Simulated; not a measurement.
**The vacancy V_H in MgH2 (Pbcn) at charge −1**

One charge state (−1) of a vacancy in MgH2 (Pbcn), run in a cell of 96 host atoms with 1 H taken out.

Main program and level: unnamed code; plane-wave PAW DFT, PBEsol; relaxation and single points of a defect supercell at fixed charge in a uniform background.

### 1. The starting structure

The cell holds 95 atoms: 32 Mg and 63 H. Its edges and angles: a = 8.952 Å, b = 10.787 Å, c = 9.789 Å, α = 90.0°, β = 90.0°, γ = 90.0°. It derives from MgH2 (space group Pbcn). Nearest the centre at fractional (0.635, 0.447, 0.539): Mg62 at 1.90 Å, Mg49 at 1.94 Å, Mg86 at 1.99 Å, H80 at 2.48 Å, H65 at 2.65 Å, H95 at 2.70 Å, H83 at 2.70 Å, H93 at 2.70 Å. The cell carries charge −1.

The host's dielectric constants go in as inputs: (4.23, 4.33, 4.34) for the electrons alone, (11.82, 11.40, 11.83) with the ions, from a response run on this crystal (DFPT, PBEsol) at that run's own cell.

The cell's shortest repeat is 9.0 Å.

### 2. Relaxing the atoms, PBEsol

Each atom starts 0.05 Å or so off its site in a random direction. Forces are taken at one point at (¼, ¼, ¼). The cell holds 1 electron more than the neutral one, with a uniform background that keeps it neutral on the whole.

Contents of qm1.relax/input.yaml:

```yaml
crystal:
  lattice:
    - [8.95206302, 0.0, 0.0]
    - [0.0, 10.78733776, 0.0]
    - [0.0, 0.0, 9.78929049]
  atoms:
    - { symbol: Mg, position: [0.25, 0.41523406, 0.375] }
    - { symbol: Mg, position: [0.0, 0.33476594, 0.125] }
[... 1 atom line left out ...]
    - { symbol: Mg, position: [0.0, 0.16523406, 0.375] }
    - { symbol: H, position: [0.36499793, 0.4469636, 0.21055013] }
[... 1 atom line left out ...]
    - { symbol: H, position: [0.38500207, 0.3030364, 0.46055013] }
[... 3 atom lines left out ...]
    - { symbol: H, position: [0.38500207, 0.1969636, 0.21055013] }
[... 2 atom lines left out ...]
    - { symbol: Mg, position: [0.0, 0.33476594, 0.625] }
[... 2 atom lines left out ...]
    - { symbol: H, position: [0.36499793, 0.4469636, 0.71055013] }
[... 2 atom lines left out ...]
    - { symbol: H, position: [0.13500207, 0.4469636, 0.53944987] }
[... 2 atom lines left out ...]
    - { symbol: H, position: [0.38500207, 0.1969636, 0.71055013] }
[... 4 atom lines left out ...]
    - { symbol: Mg, position: [0.0, 0.66523406, 0.375] }
[... 2 atom lines left out ...]
    - { symbol: H, position: [0.38500207, 0.8030364, 0.46055013] }
[... 1 atom line left out ...]
    - { symbol: H, position: [0.36499793, 0.5530364, 0.46055013] }
[... 1 atom line left out ...]
    - { symbol: H, position: [0.38500207, 0.6969636, 0.21055013] }
[... 3 atom lines left out ...]
    - { symbol: Mg, position: [0.25, 0.58476594, 0.625] }
[... 7 atom lines left out ...]
    - { symbol: H, position: [0.38500207, 0.6969636, 0.71055013] }
[... 1 atom line left out ...]
    - { symbol: Mg, position: [0.75, 0.41523406, 0.375] }
    - { symbol: Mg, position: [0.5, 0.33476594, 0.125] }
[... 1 atom line left out ...]
    - { symbol: Mg, position: [0.5, 0.16523406, 0.375] }
    - { symbol: H, position: [0.86499793, 0.4469636, 0.21055013] }
    - { symbol: H, position: [0.61499793, 0.3030364, 0.28944987] }
    - { symbol: H, position: [0.88500207, 0.3030364, 0.46055013] }
[... 3 atom lines left out ...]
    - { symbol: H, position: [0.88500207, 0.1969636, 0.21055013] }
[... 1 atom line left out ...]
    - { symbol: Mg, position: [0.75, 0.41523406, 0.875] }
    - { symbol: Mg, position: [0.5, 0.33476594, 0.625] }
    - { symbol: Mg, position: [0.75, 0.08476594, 0.625] }
    - { symbol: Mg, position: [0.5, 0.16523406, 0.875] }
    - { symbol: H, position: [0.86499793, 0.4469636, 0.71055013] }
    - { symbol: H, position: [0.61499793, 0.3030364, 0.78944987] }
[... 2 atom lines left out ...]
    - { symbol: H, position: [0.61499793, 0.1969636, 0.53944987] }
    - { symbol: H, position: [0.88500207, 0.1969636, 0.71055013] }
[... 3 atom lines left out ...]
    - { symbol: Mg, position: [0.75, 0.58476594, 0.125] }
    - { symbol: Mg, position: [0.5, 0.66523406, 0.375] }
[... 1 atom line left out ...]
    - { symbol: H, position: [0.61499793, 0.8030364, 0.28944987] }
    - { symbol: H, position: [0.88500207, 0.8030364, 0.46055013] }
[... 1 atom line left out ...]
    - { symbol: H, position: [0.86499793, 0.5530364, 0.46055013] }
[... 1 atom line left out ...]
    - { symbol: H, position: [0.88500207, 0.6969636, 0.21055013] }
    - { symbol: H, position: [0.63500207, 0.5530364, 0.28944987] }
[... 1 atom line left out ...]
    - { symbol: Mg, position: [0.5, 0.83476594, 0.625] }
    - { symbol: Mg, position: [0.75, 0.58476594, 0.625] }
    - { symbol: Mg, position: [0.5, 0.66523406, 0.875] }
[... 1 atom line left out ...]
    - { symbol: H, position: [0.61499793, 0.8030364, 0.78944987] }
[... 2 atom lines left out ...]
    - { symbol: H, position: [0.86499793, 0.5530364, 0.96055013] }
    - { symbol: H, position: [0.61499793, 0.6969636, 0.53944987] }
    - { symbol: H, position: [0.88500207, 0.6969636, 0.71055013] }
    - { symbol: H, position: [0.63500207, 0.5530364, 0.78944987] }
  host:
    repeats: [2, 2, 2]
    atoms:
      - { symbol: Mg, position: [0.5, 0.83046813, 0.75] }
      - { symbol: Mg, position: [0.0, 0.66953187, 0.25] }
      # ... 10 more atoms of the perfect host
total_charge: -1
basis:
  ecutwfc: 420
  xc_grid: 2
hamiltonian:
  xc: pbesol
kpoints:
  mp_grid: { grid: [1, 1, 1], shift: [0.25, 0.25, 0.25] }
scf:
  occupations: { method: fixed }
  max_iter: 80
output:
  forces: true
  charged_corrections:
    epsilon: [4.23, 4.33, 4.34]
    static_epsilon: [11.82, 11.4, 11.83]
    defect_position: [0.635002, 0.446964, 0.53945]
relax:
  f_tol: 0.02
  max_steps: 80
  random_displacement: { amplitude: 0.05, seed: 7940 }
checkpoint:
  write: "../qm1.relax.run"
  compress: false
  write_wavefunctions: true
  write_every: 100000
```

Started as:

```sh
dft run input.yaml --threads 4 --pin off --max-ram 7536MiB --backend cpu --events-out ev --progress --plain --runs-dir out
```

Numbers of over 12 decimals in the logs are rounded to 6 here.

Output:

```text
[... repeated set-up lines and file paths are left out, and long positions are rounded to six places ...]
Engine: dft, aarch64-unknown-linux-gnu
Pseudopotentials: kind: paw
Pseudopotential: Mg, paw, valence charge 10, recommended cutoff 420 eV (normal), Mg.paw
Pseudopotential: H, paw, valence charge 1, recommended cutoff 420 eV (normal), H.paw
Functional definition: PBEsol
  exchange = pbesol_x
  correlation = pbesol_c
Crystal: 95 atoms, lattice volume = 945.341 Å³
Basis set: ecut = 420 eV, 18469 PW (Γ), exchange–correlation on 120×150×144 points (8 copies of the dense FFT grid, shifted against one another)
Bands: 287, of which v1, the nominal top of the filled ones, is band 192 counted from 1 (191 counted from 0)
Symmetry: 1 space group operations
k-points: 1
Non-local potential: Mg, projectors of the file, l = 0: 3, l = 1: 2, l = 2: 1
Non-local potential: H, projectors of the file, l = 0: 2, l = 1: 1
PAW form: soft (Blöchl's): semilocal exchange-correlation on the pseudo side does not see the compensation charge
PAW frozen core: Mg, regenerated for the run's functional, and the local potential with it (the file was generated under x = pbe(κ = 0.804, μ = 0.219515), c = pbe(β = 0.066725))
PAW one-centre angular grid: Mg, 110 points (default); XC on 64 Gauss nodes
PAW one-centre angular grid: H, 110 points (default); XC on 64 Gauss nodes
Initial density: superposition of atomic densities (neutral atoms scaled as one to the charged cell's electrons: chi_scale 0, normalization atom), corrected by the library's trained network
Initial wavefunctions: pseudopotential atomic-orbital guess
Functional: x = pbesol(κ = 0.804, μ = 0.123457), c = pbesol(β = 0.046)
SCF iter   1: F=—  HF=-62183.124806 eV  |F-HF|=—  |Δ(HF+E_count)|=         —  Δρ=1.23e-2  dr2=3.19e0  ethr=1.77e-3  ⟨swp⟩=5.0  Hψ=801  notcnv=0  defer=93
preconditioner: auto → Resta (q_TF=auto, 2.348 Å⁻¹)  ε∞=2.6  [insulator: Δε(μ)=1.852 eV  Ē_g=10.766 eV  n_scr=208 (ndim 8)  ℏωp=13.7 eV  f_vac=0.000  ε∞_Penn≈2.6]
SCF iter   2: F=—  HF=-62182.247680 eV  |F-HF|=—  |Δ(HF+E_count)|=   8.77e-1  Δρ=5.87e-3  dr2=5.78e-1  ethr=8.31e-4  ⟨swp⟩=3.0  Hψ=303  notcnv=0  defer=93
SCF iter   3: F=—  HF=-62182.073225 eV  |F-HF|=—  |Δ(HF+E_count)|=   1.74e-1  Δρ=1.11e-3  dr2=1.85e-2  ethr=1.50e-4  ⟨swp⟩=3.0  Hψ=371  notcnv=0  defer=93
SCF iter   4: F=—  HF=-62182.070689 eV  |F-HF|=—  |Δ(HF+E_count)|=   2.54e-3  Δρ=2.23e-4  dr2=1.42e-3  ethr=4.82e-6  ⟨swp⟩=3.0  Hψ=262  notcnv=0  defer=93
SCF iter   5: F=—  HF=-62182.070334 eV  |F-HF|=—  |Δ(HF+E_count)|=   3.55e-4  Δρ=5.88e-5  dr2=4.40e-5  ethr=3.71e-7  ⟨swp⟩=2.0  Hψ=305  notcnv=0  defer=93
SCF iter   6: F=-62182.070347 eV  HF=-62182.070348 eV  |F-HF|=1.55e-6  |Δ(HF+E_count)|=   1.42e-5  Δρ=1.50e-5  dr2=4.69e-6  ethr=2.60e-9  ⟨swp⟩=6.0  Hψ=741  notcnv=0
SCF 1 converged in 6 iterations: F = -62182.070347 eV  dr2 = 4.69e-6
  greatest PAW one-centre occupation: 1.000 electrons in one spin orbital (limit 2), on the Mg atom at site 15 (counted from 0), in its partial waves of l = 0
relax step   1: F+E_penalty+E_count = -62182.07034655 eV  Δ(F+E_penalty+E_count) = +0.000e0 eV  max|allowed force component| = 1.009e0 eV/Å  Δτ_max = 0.0000 Å  (6 SCF iters, dr2 threshold 1.00e-5 eV, accepted)
[... the SCF cycles and remarks between the steps are left out from here to the last step ...]
relax step   2: F+E_penalty+E_count = -62182.86700023 eV  Δ(F+E_penalty+E_count) = -7.967e-1 eV  max|allowed force component| = 3.246e-1 eV/Å  Δτ_max = 0.1948 Å  (5 SCF iters, dr2 threshold 6.36e-5 eV, accepted)
relax step   3: F+E_penalty+E_count = -62182.98387753 eV  Δ(F+E_penalty+E_count) = -1.169e-1 eV  max|allowed force component| = 1.867e-1 eV/Å  Δτ_max = 0.1898 Å  (5 SCF iters, dr2 threshold 6.58e-6 eV, accepted)
relax step   4: F+E_penalty+E_count = -62183.00539650 eV  Δ(F+E_penalty+E_count) = -2.152e-2 eV  max|allowed force component| = 2.908e-2 eV/Å  Δτ_max = 0.0579 Å  (5 SCF iters, dr2 threshold 3.61e-6 eV, accepted)
SCF iter   1: F=—  HF=-62183.007982 eV  |F-HF|=—  |Δ(HF+E_count)|=         —  Δρ=5.16e-4  dr2=3.00e-3  ethr=7.31e-6  ⟨swp⟩=5.0  Hψ=425  notcnv=0  defer=93
SCF iter   2: F=—  HF=-62183.007387 eV  |F-HF|=—  |Δ(HF+E_count)|=   5.95e-4  Δρ=2.65e-4  dr2=6.25e-4  ethr=7.82e-7  ⟨swp⟩=1.0  Hψ=295  notcnv=0  defer=93
SCF iter   3: F=—  HF=-62183.007251 eV  |F-HF|=—  |Δ(HF+E_count)|=   1.36e-4  Δρ=3.07e-5  dr2=1.01e-5  ethr=1.63e-7  ⟨swp⟩=2.0  Hψ=261  notcnv=0  defer=91
SCF iter   4: F=—  HF=-62183.007252 eV  |F-HF|=—  |Δ(HF+E_count)|=   1.07e-6  Δρ=5.94e-6  dr2=2.61e-7  ethr=2.64e-9  ⟨swp⟩=2.0  Hψ=354  notcnv=0  defer=89
SCF iter   5: F=-62183.007253 eV  HF=-62183.007253 eV  |F-HF|=2.00e-9  |Δ(HF+E_count)|=   7.60e-8  Δρ=1.09e-6  dr2=8.48e-9  ethr=2.60e-11  ⟨swp⟩=4.0  Hψ=676  notcnv=0
SCF 5 converged in 5 iterations: F = -62183.007253 eV  dr2 = 8.48e-9
relax step   5: F+E_penalty+E_count = -62183.00725250 eV  Δ(F+E_penalty+E_count) = -1.856e-3 eV  max|allowed force component| = 5.793e-3 eV/Å  Δτ_max = 0.0164 Å  (5 SCF iters, accepted)
NSCF: frozen V_eff on 1 k-points
the band table was solved once a step of the walk had ended and its energy, with any forces and stress, was formed, with the checks that follow a solve (1341 applications of the Hamiltonian). They found nothing against the state; [...]
SCF converged after 5 iterations
Free energy (F): -62183.007253 eV
Harris-Foulkes:  -62183.007253 eV  (|F-HF|=2.00e-9)
Internal energy: -62183.007253 eV  (E = F + TS)
E sigma→0 (E₀):  -62183.007253 eV
Fermi energy:    4.521701 eV
--- Per-component energies (eV) ---
  E_band       = -11871.001606
  E_kinetic    = 3304.401096
  E_local      = -54529.717321  (includes V_loc(G=0)·N_el)
  E_nonlocal   = 3155.403598
  E_hartree    = 19510.970456
  E_xc         = -1494.230454
  E_vxc        = -1942.212591  (∫ρ·V_xc dr)
  E_paw        = -9021.939099  (= ΣΔE_a)
  E_vpaw       = -880.740413  (= ΣTr[D̂ρ^β])
  E_aug_tail   = -0.077939  (compensation charges beyond the density's cutoff)
  E_ewald      = -23109.701183
  E_core_change = 1.883593  (= ΣΔE_core)
  E_smearing   = -0.000000  (= −TS)
  E_closure    = 0.000000  (closes the sum)
  E_deformation_potential = -10.315322  (in the stress; not in F)
  Σ components = -62183.007253   (vs F -62183.007253, Δ=0.00e0)
--- Forces (eV/Å), atoms counted from 1 ---
  atom   1  Mg    -0.00078205    -0.00038353    -0.00204794
  atom   2  Mg     0.00293537    -0.00306776     0.00005607
  [... 30 atoms left out ...]
  atom  33  H      0.00281602    -0.00190333     0.00030619
  [... 15 atoms left out ...]
  atom  49  Mg     0.00076246    -0.00137211    -0.00238646
  [... 12 atoms left out ...]
  atom  62  Mg    -0.00339669    -0.00346845     0.00221434
  [... 2 atoms left out ...]
  atom  65  H      0.00412936     0.00103549    -0.00031707
  [... 3 atoms left out ...]
  atom  69  H     -0.00116889     0.00011133     0.00145544
  [... 10 atoms left out ...]
  atom  80  H      0.00579343    -0.00404182    -0.00000274
  [... 2 atoms left out ...]
  atom  83  H     -0.00233076    -0.00145521     0.00144952
  [... 2 atoms left out ...]
  atom  86  Mg     0.00092468     0.00062870     0.00045393
  [... 6 atoms left out ...]
  atom  93  H     -0.00027375    -0.00084938    -0.00065739
  [... 1 atom left out ...]
  atom  95  H      0.00152867    -0.00006684    -0.00258906
  max |Σ_I F_I| component: 1.81e-5 eV/Å
--- Charged-cell corrections in eV (Makov–Payne, q = -1.000 e, ε = [11.820, 11.400, 11.830]) ---
  F (periodic)     = -62183.007253  (uncorrected; the corrections below are reported, never added to it)
  E_corr1          = +0.176251  (monopole, q²α_M/2ε̄L, of the cell on which ε is isotropic)
  F Makov-Payne    = -62182.831001  (F + E_corr1; no measured alignment; for a localised charge, not one spread in a band: unchecked)
  no potential alignment in this run, which stands beside a crystal: run the host's input off dft write-host-input, and read the two finished runs by dft place-levels (neither reads a slab, a wire or a sheet, whose cell leaves a vacuum)
--- Band table (eV) ---
  k-point 0: bands = ["-71.2161", "-71.1982", "-71.1972", "-71.1950", [... 279 left out ...] "13.0858", "13.1543", "13.1846", "13.3488"]
--- Relaxed structure (5 steps of the walk, 5 accepted, 0 SCFs on fresh bases) ---
  F+E_penalty+E_count = -62183.00725250 eV   max|allowed force component| = 5.793e-3 eV/Å
  atoms:
    - { symbol: Mg, position: [0.250772, 0.412997, 0.376036] }
    - { symbol: Mg, position: [-0.001679, 0.335533, 0.127184] }
    [... 30 atoms left out ...]
    - { symbol: H, position: [0.356154, 0.556188, 0.456930] }
    [... 15 atoms left out ...]
    - { symbol: Mg, position: [0.738830, 0.415076, 0.386356] }
    [... 12 atoms left out ...]
    - { symbol: Mg, position: [0.520863, 0.354147, 0.614106] }
    [... 2 atoms left out ...]
    - { symbol: H, position: [0.874787, 0.450902, 0.719708] }
    [... 3 atoms left out ...]
    - { symbol: H, position: [0.615798, 0.193823, 0.536765] }
    [... 10 atoms left out ...]
    - { symbol: H, position: [0.866531, 0.555245, 0.459073] }
    [... 2 atoms left out ...]
    - { symbol: H, position: [0.634483, 0.553512, 0.286672] }
    [... 2 atoms left out ...]
    - { symbol: Mg, position: [0.742183, 0.576076, 0.621360] }
    [... 6 atoms left out ...]
    - { symbol: H, position: [0.621022, 0.704285, 0.537400] }
    [... 1 atom left out ...]
    - { symbol: H, position: [0.638759, 0.554784, 0.796256] }
```

The job ended after 48 s (4 threads of Arm Neoverse V1, shared host; peak memory 1.7 GiB; 3 min of CPU time).

Step by step:

```
step  energy less that of the first step (eV)  largest force component (eV/Å)
   1                                   0.0000                          1.0086
   2                                  -0.7967                          0.3246
   3                                  -0.9135                          0.1867
   4                                  -0.9350                          0.0291
   5                                  -0.9369                          0.0058
```

The atoms that moved most (Å, from the sites as typed, ahead of the random displacement, the mean shift of all atoms taken out):

```
atom      dx      dy      dz  length
Mg62   0.181   0.214  -0.102   0.298
Mg49  -0.106   0.003   0.115   0.157
 H65   0.082   0.047   0.094   0.133
Mg86  -0.076  -0.089  -0.031   0.121
 H33  -0.085   0.039  -0.031   0.098
 H93   0.048   0.084  -0.016   0.098
 H23   0.033   0.054  -0.050   0.081
 H95   0.028   0.024   0.071   0.080
```

The largest force component ends at 0.0058 eV/Å, within the tolerance of 0.02 eV/Å. The energy fell by 0.94 eV, counted from the randomly displaced start.

Neighbours of the ideal centre at the end:

```
atom  distance (Å)
Mg62         1.606
Mg49         1.797
Mg86         1.872
 H80         2.506
 H83         2.728
 H69         2.736
 H95         2.770
 H93         2.779
 H65         2.779
```

(Part 1 of 3 ends here.)

[Logs are printed without paths, hosts, clocks, repeated set-up lines and the standing remarks that a program may print on its own settings, such as how far it seeks lower states.]

[Hosts, paths, dates, database ids (printed as entryN), source tags and the programs' standing remarks are cut or masked in the printed files.]

[A defect's name tells the site on which it was built; relaxed atoms can leave that site.]

[For some hosts the program warned that the k-mesh of the response run may be too coarse for force constants and the static dielectric constant; such warnings are not shown here.]
